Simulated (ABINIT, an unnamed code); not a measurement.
# A GW chain in ABINIT: CsH (Fm-3m), part 3 of 3

How does a plane-wave GW calculation on CsH (Fm-3m) run from the first input to the gap?

ABINIT 10.8.3.22 (patched build); LDA and many-body steps on it, plane waves. Known limits of the many-body steps: not at the basis limit; no spin-orbit coupling.

So far. Step 4 (Empty states on the mesh, 4×4×4 mesh, 40 bands): On this mesh the gap is 1.956 eV. Step 5 (Screening, 4×4×4 mesh, 36 bands, screening to 98 eV): Local fields lower ε∞ by 14 %.

The database entry behind the starting cell differs from later determinations by our own check (0.1 to 0.3 % short, probably kX units), so it need not match the best structure at ambient conditions.

## (6) Self-energy, 4×4×4 mesh, 36 bands, screening to 98 eV

The self-energy is evaluated for the states that the input lists, and the levels follow from it, in one-shot runs by the linearised quasiparticle equation.

This step: G0W0 on LDA, plane waves, norm-conserving pseudopotentials.

File run.abi:

```
acell 3*1.0 Angstrom
rprim 
  -0.000000000000 3.188000000000 3.188000000000
  3.188000000000 -0.000000000000 3.188000000000
  3.188000000000 3.188000000000 -0.000000000000
ntypat 2
znucl 55 1
natom 2
typat 1 2
xred 
  0.000000000000 0.000000000000 0.000000000000
  0.500000000000 0.500000000000 0.500000000000
pp_dirpath "pseudos"
pseudos "Cs.upf, H.upf"
ecut 31
ngkpt 4 4 4
nshiftk 1
shiftk 0 0 0
kptopt 1
chksymbreak 0
istwfk *1
occopt 1
irdwfk 1
optdriver 4
nband 36
gwcalctyp 0
ecutsigx 31
symsigma 1
nkptgw 2
kptgw 
  0.5000000000 0.0000000000 0.0000000000
  0.0000000000 0.0000000000 0.0000000000
bdgw 
  3 8
  2 8
ecuteps 3.6
irdscr 1
ppmodel 1
indata_prefix "in"
outdata_prefix "out"
tmpdata_prefix "tmp"
```

On the command line:

```
abinit run.abi > log
```

Numbers of over 12 decimals in the logs are rounded to 6 here.

Output:

```text
.Version 10.8.3.22 of ABINIT. v10.8.2 released Aug 2026.

 Symmetries : space group Fm -3 m (#225); Bravais cF (face-center cubic)
[... echo of the input left out ...]
== DATASET  1 ==================================================================
-   mpi_nproc: 1, omp_nthreads: -1 (-1 if OMP is not activated)

--- !DatasetInfo
iteration_state: {dtset: 1, }
dimensions: {natom: 2, nkpt: 8, mband: 36, nsppol: 1, nspinor: 1, nspden: 1, mpw: 3647, }
cutoff_energies: {ecut:  31.0, pawecutdg:  -1.0, }
electrons: {nelect:   1.00000000E+01, charge:   0.00000000E+00, occopt:   1.00000000E+00, tsmear:   1.00000000E-02, }

 SIGMA: Calculation of the GW corrections

 Based on a program developped by R.W. Godby, V. Olevano, G. Onida, and L. Reining.
 Incorporated in ABINIT by V. Olevano, G.-M. Rignanese, and M. Torrent.
.Using double precision arithmetic ; gwpc =  8

[... cell and pseudopotentials left out ...]
--------------------------------------------------------------------------------

 ==== K-mesh for the wavefunctions ====
 Number of points in the irreducible wedge :     8
[... list of points left out ...]
 Together with 48 symmetry operations and time-reversal symmetry
 yields    64 points in the full Brillouin Zone.

 ==== Q-mesh for screening function ====
 Number of points in the irreducible wedge :     8
[... list of points left out ...]
 Together with 48 symmetry operations and time-reversal symmetry
 yields    64 points in the full Brillouin Zone.

 vcoul_init : cutoff-mode = AUXILIARY_FUNCTION
 q-points for optical limit:   1
     1)      0.000010    0.000020    0.000030
 setmesh: FFT mesh size selected  =    45x   45x   45
          total number of points  =        91125

 Number of electrons calculated from density =   10.0000; Expected =   10.0000
 average of density, n =  0.022867
 r_s =    2.1856
 omega_plasma =   14.5870 [eV]

 === KS Band Gaps ===
  >>>> For spin  1
   Minimum direct gap =   1.9563 [eV], located at k-point      :   0.5000  0.0000  0.0000
   Fundamental gap    =   1.9563 [eV], Top of valence bands at :   0.5000  0.0000  0.0000
                                       Bottom of conduction at :   0.5000  0.0000  0.0000
 SIGMA fundamental parameters:
 PLASMON POLE MODEL  1
 number of plane-waves for SigmaX                 3647
 number of plane-waves for SigmaC and W            137
 number of plane-waves for wavefunctions          3647
 number of bands                                    36
 number of independent spin polarizations            1
 number of spinorial components                      1
 number of k-points in IBZ                           8
 number of q-points in IBZ                           8
 number of symmetry operations                      48
 number of k-points in BZ                           64
 number of q-points in BZ                           64
 number of frequencies for dSigma/dE                 9
 frequency step for dSigma/dE [eV]                0.25
 number of omega for Sigma on real axis              0
 max omega for Sigma on real axis  [eV]           0.00
 zcut for avoiding poles [eV]                     0.10

 EPSILON^-1 parameters (SCR file):
 dimension of the eps^-1 matrix on file            137
 dimension of the eps^-1 matrix used               137
 number of plane-waves for wavefunctions          3647
 number of bands                                    36
 number of q-points in IBZ                           8
 number of frequencies                               2
 number of real frequencies                          1
 number of imag frequencies                          1

 matrix elements of self-energy operator (all in [eV])

 Perturbative Calculation

--- !SelfEnergy_ee
iteration_state: {dtset: 1, }
kpoint     : [   0.500,    0.000,    0.000, ]
spin       : 1
KS_gap     :    1.956
QP_gap     :    3.983
Delta_QP_KS:    2.026
data: !SigmaeeData |
     Band     E0 <VxcDFT>   SigX SigC(E0)      Z dSigC/dE  Sig(E)    E-E0       E
        3  -6.239 -12.949 -17.428   2.686   0.784  -0.276 -14.354  -1.405  -7.645
        4  -6.239 -12.949 -17.428   2.686   0.784  -0.276 -14.354  -1.405  -7.645
        5   1.748 -10.145 -13.340   1.910   0.778  -0.286 -11.144  -1.000   0.748
        6   3.704  -6.808  -2.820  -2.757   0.834  -0.199  -5.781   1.027   4.731
        7   6.327  -8.086  -3.583  -2.886   0.824  -0.213  -6.753   1.333   7.661
        8   6.327  -8.086  -3.583  -2.886   0.824  -0.213  -6.753   1.333   7.661

--- !SelfEnergy_ee
iteration_state: {dtset: 1, }
kpoint     : [   0.000,    0.000,    0.000, ]
spin       : 1
KS_gap     :    6.878
QP_gap     :    9.351
Delta_QP_KS:    2.473
data: !SigmaeeData |
     Band     E0 <VxcDFT>   SigX SigC(E0)      Z dSigC/dE  Sig(E)    E-E0       E
        2  -6.143 -13.045 -17.504   2.675   0.784  -0.275 -14.445  -1.399  -7.542
        3  -6.143 -13.045 -17.504   2.675   0.784  -0.275 -14.445  -1.399  -7.542
        4  -6.143 -13.045 -17.504   2.675   0.784  -0.275 -14.445  -1.399  -7.542
        5  -0.114  -8.411 -11.824   2.002   0.773  -0.294  -9.502  -1.091  -1.205
        6   6.764  -8.085  -3.323  -3.076   0.820  -0.219  -6.703   1.382   8.146
        7   6.764  -8.085  -3.323  -3.076   0.820  -0.219  -6.703   1.382   8.146
        8   6.764  -8.085  -3.323  -3.076   0.820  -0.219  -6.703   1.382   8.146

== END DATASET(S) ==============================================================
================================================================================

 -outvars: echo values of variables after computation  --------
           etotal      0.0000000000E+00
            nband          36
             nkpt           8
          spgroup         225
 [... the other variables as echoed above ...]

 Calculation completed.
```

Numbers from this step:

```yaml
g0w0_gap_on_the_points_computed: 3.983 eV
starting_gap_on_the_mesh: 1.956 eV
k_of_the_valence_top: 0.5, 0, 0
k_of_the_conduction_bottom: 0.5, 0, 0
z_at_the_valence_top: 0.778
z_at_the_conduction_bottom: 0.834
least_direct_g0w0_gap_on_the_computed_points: 3.983 eV
```

The gap on the mesh goes from 1.96 eV to 3.98 eV, a correction of +2.03 eV.

Limits: finite bands, cutoff and mesh; no spin-orbit coupling. v1 is the top filled band, c1 the lowest empty one. The levels before and after the correction (eV, zero at the valence-band top of each column):

|  | conduction bottom | valence top |
| --- | --- | --- |
| Kohn-Sham | 1.96 | 0.00 |
| G0W0 | 3.98 | 0.00 |

|  | level | energy (eV) |
| --- | --- | --- |
| Kohn-Sham | (0.5 0 0) v3-v2 | -7.987 |
| Kohn-Sham | (0.5 0 0) v1 | 0.000 |
| Kohn-Sham | (0.5 0 0) c1 | 1.956 |
| Kohn-Sham | (0.5 0 0) c2-c3 | 4.579 |
| G0W0 | (0.5 0 0) v3-v2 | -8.393 |
| G0W0 | (0.5 0 0) v1 | 0.000 |
| G0W0 | (0.5 0 0) c1 | 3.983 |
| G0W0 | (0.5 0 0) c2-c3 | 6.913 |

## (8) Outcome

* LDA gap: 1.96 eV, direct
* G0W0 gap on the mesh: 3.98 eV
* GW settings: 4×4×4 mesh, 36 bands, screening to 98 eV, Godby-Needs plasmon pole
* known limits: not at the basis limit; no spin-orbit coupling

**Reading.** G0W0 moves the gap on the mesh from 1.96 eV to 3.98 eV (+2.03 eV), with Z of 0.78 and 0.83 at the edges. Local fields lower the RPA ε∞ on this mesh from 3.76 to 3.24. Only 2 of the mesh's irreducible points were corrected, so a valley elsewhere could overtake. The dearest step here is «bands along the symmetry lines». Bands and cutoff are finite, so the gap is not at the basis limit. The miss can reach some tenths of an eV and take either sign; the mesh is an error of its own. In the G0W0 run levels were corrected at 2 k points alone, so a gap called «on the mesh» is the least over those, and an edge elsewhere would be missed. The many-body steps are scalar-relativistic: spin-orbit coupling is not in them.

[Paths, hosts, dates, memory and timing lines, banners, echoed tables and standing remarks are left out of the program output.]

[Logs are printed without paths, hosts, clocks, repeated set-up lines and the standing remarks that a program may print on its own settings, such as how far it seeks lower states.]

[Runs of the session that timed out or met a known fault of the program may be left out.]

[Hosts, paths, dates, database ids (printed as entryN), source tags and the programs' standing remarks are cut or masked in the printed files.]

[G0W0 gaps are taken among the corrected bands and points alone; a level outside them can change the order at an edge.]

[Where the unnamed code stands beside ABINIT at settings called matched, ABINIT's density can come from a denser mesh and the files from another edition; pairs whose starting gaps differed by over 0.03 eV were left out, so agreement reads better than it is.]
